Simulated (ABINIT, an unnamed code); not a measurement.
# A GW run on SnS (Pnma) in ABINIT, with inputs changed

Aim: change inputs of a GW run on SnS (Pnma) and see what moves.

Calculated with ABINIT 10.8.3; PBE and many-body steps on it, plane waves.

Report form: the programs' logs are mostly left out.

### 1. Set-up

The structure is orthorhombic, space group Pnma (No. 62). The conventional cell has a = 11.200 Å, b = 3.987 Å, c = 4.334 Å, α = 90.00°, β = 90.00°, γ = 90.00°. Sn has 3 S at 2.63 to 2.67 Å nearest. Nearest to S lie 3 Sn at 2.63 to 2.67 Å. Farther neighbours and most contacts between anions are not listed.

The cell and positions come from the Crystallography Open Database and are kept as given unless a step says otherwise.

### 2. Screening, 1×4×4 mesh, 184 bands, screening to 114.3 eV

This step: ABINIT 10.8.3; RPA screening on PBE, plane waves, norm-conserving pseudopotentials.

The RPA dielectric matrix is built and inverted for each q.

run.abi reads:

```
acell 3*1.0 Angstrom
rprim 
  11.200000000000 0.000000000000 0.000000000000
  0.000000000000 3.987000000000 0.000000000000
  0.000000000000 0.000000000000 4.334000000000
ntypat 2
znucl 50 16
natom 8
typat 1 1 1 1 2 2 2 2
xred 
  0.119400000000 0.250000000000 0.119800000000
  0.380600000000 0.750000000000 0.619800000000
  0.619400000000 0.250000000000 0.380200000000
  0.880600000000 0.750000000000 0.880200000000
  0.850800000000 0.250000000000 0.479300000000
  0.649200000000 0.750000000000 0.979300000000
  0.350800000000 0.250000000000 0.020700000000
  0.149200000000 0.750000000000 0.520700000000
pp_dirpath "pseudos"
pseudos "Sn.upf, S.upf"
ecut 38
ngkpt 1 4 4
nshiftk 1
shiftk 0 0 0
kptopt 1
chksymbreak 0
istwfk *1
occopt 1
irdwfk 1
optdriver 3
nband 184
ecuteps 4.2
inclvkb 2
awtr 1
symchi 1
indata_prefix "in"
outdata_prefix "out"
tmpdata_prefix "tmp"
```

On the command line:

```sh
> OMP_NUM_THREADS=1 mpirun -n 8 abinit run.abi > log
```

The job ended after 2.8 min (8 MPI ranks of AMD EPYC 9R45, shared host; peak memory 10 GiB).

This step gave:

```
ε∞ with local fields, on this mesh, along the program's q direction : 13.13
the same without local fields                                       : 15.02
plasma frequency                                                    : 28.25 eV
plane waves in the screening matrix                                 : 531
```

Local fields lower ε∞ by 13 %. On a Γ-centred mesh this coarse the value itself is usually too large, while a short band sum pulls it down.

### 3. Base

The self-energy is evaluated for the states that the input lists, and the levels follow from it, in one-shot runs by the linearised quasiparticle equation.

This step: G0W0 on PBE, plane waves, norm-conserving pseudopotentials.

Edit run.abi of step 2 so:

```diff
@@ -29,8 +29,19 @@
 irdwfk 1
-optdriver 3
+optdriver 4
 nband 184
+gwcalctyp 0
+ecutsigx 38
+symsigma 1
+nkptgw 3
+kptgw 
+  0.0000000000 0.0000000000 0.5000000000
+  0.0000000000 0.0000000000 0.0000000000
+  0.0000000000 0.2500000000 0.0000000000
+bdgw 
+  55 58
+  55 58
+  55 58
 ecuteps 4.2
-inclvkb 2
-awtr 1
-symchi 1
+irdscr 1
+ppmodel 1
 indata_prefix "in"
```

The job ended after 38 s (8 MPI ranks; peak memory 6 GiB; 5.1 min of CPU time).

Numbers from this step:

```yaml
g0w0_gap_on_the_points_computed: 1.310 eV
starting_gap_on_the_mesh: 1.028 eV
k_of_the_valence_top: 0, 0, 0.5
k_of_the_conduction_bottom: 0, 0, 0
z_at_the_valence_top: 0.787
z_at_the_conduction_bottom: 0.799
least_direct_g0w0_gap_on_the_computed_points: 1.680 eV
```

The gap on the mesh goes from 1.03 eV to 1.31 eV, a correction of +0.28 eV.

### 4. Broadening of the poles

Edit run.abi of step 3 so:

```diff
@@ -46,2 +46,3 @@
 ppmodel 1
+zcut 0.5 eV
 indata_prefix "in"
```

The job ended after 38 s (8 MPI ranks; peak memory 6 GiB).

Numbers from this step:

| Quantity | Value |
| --- | --- |
| G0W0 gap on the points computed | 1.310 eV |
| starting gap on the mesh | 1.028 eV |
| k of the valence top | 0, 0, 0.5 |
| k of the conduction bottom | 0, 0, 0 |
| Z at the valence top | 0.787 |
| Z at the conduction bottom | 0.799 |
| least direct G0W0 gap on the computed points | 1.680 eV |

Against G0W0 in ABINIT (1×4×4 mesh, 184 bands, screening to 114.3 eV, Godby-Needs plasmon pole), the gap moves by +0.000 eV.

### 5. A keyword of another program

Edit run.abi of step 4 so:

```diff
@@ -46,3 +46,3 @@
 ppmodel 1
-zcut 0.5 eV
+nomega 100
 indata_prefix "in"
```

Elapsed: 0.77 s, on 8 MPI ranks; peak memory 0.06 GiB.

The run stopped with an error after 0.77 s.

The program's words: Found token: `NOMEGA` in the input file. This name is not one of the registered input variable names (see Action: check your input file. Perhaps you mistyped the input variable, or specified "img", although this was not permitted for this input variable.

The fault put into this input: a keyword of another program.

### 6. Side by side

Times are wall times on 8 MPI ranks of AMD EPYC 9R45, shared host, good to a factor of about two. A run's time includes the screening step that it read.

```
                    run   mesh  bands  screening cutoff (eV)  DFT gap (eV)  gap on the mesh (eV)  direct (eV)  ε∞ used     time
                   base  1×4×4    184                  114.3         1.028                 1.310        1.680    13.13  3.4 min
broadening of the poles  1×4×4    184                  114.3         1.028                 1.310        1.680    13.13  3.4 min
```

### 7. Summary of results

```
base                    : 1.310 eV
broadening of the poles : 1.310 eV
known limits            : not at the basis limit; no spin-orbit coupling; coarse k mesh
```

What this shows: Broadening of the poles: no change against base (keys changed: zcut). Bands and cutoff are finite, so the gap is not at the basis limit. The miss can reach some tenths of an eV and take either sign; the mesh is an error of its own. In the G0W0 runs levels were corrected at 3 k points alone, so a gap called «on the mesh» is the least over those, and an edge elsewhere would be missed. A denser mesh or path gives a starting gap of 0.84 eV: the GW mesh misses a band edge, so its gaps are not the fundamental one. The 1×4×4 mesh is coarse for this cell, which bears on the long-range parts of exchange and screening. The many-body steps are scalar-relativistic: spin-orbit coupling is not in them.

[Paths, hosts, dates, memory and timing lines, banners, echoed tables and standing remarks are left out of the program output.]

[Logs are printed without paths, hosts, clocks, repeated set-up lines and the standing remarks that a program may print on its own settings, such as how far it seeks lower states.]

[Runs of the session that timed out or met a known fault of the program may be left out.]

[Hosts, paths, dates, database ids (printed as entryN), source tags and the programs' standing remarks are cut or masked in the printed files.]

[G0W0 gaps are taken among the corrected bands and points alone; a level outside them can change the order at an edge.]

[Where the unnamed code stands beside ABINIT at settings called matched, ABINIT's density can come from a denser mesh and the files from another edition; pairs whose starting gaps differed by over 0.03 eV were left out, so agreement reads better than it is.]
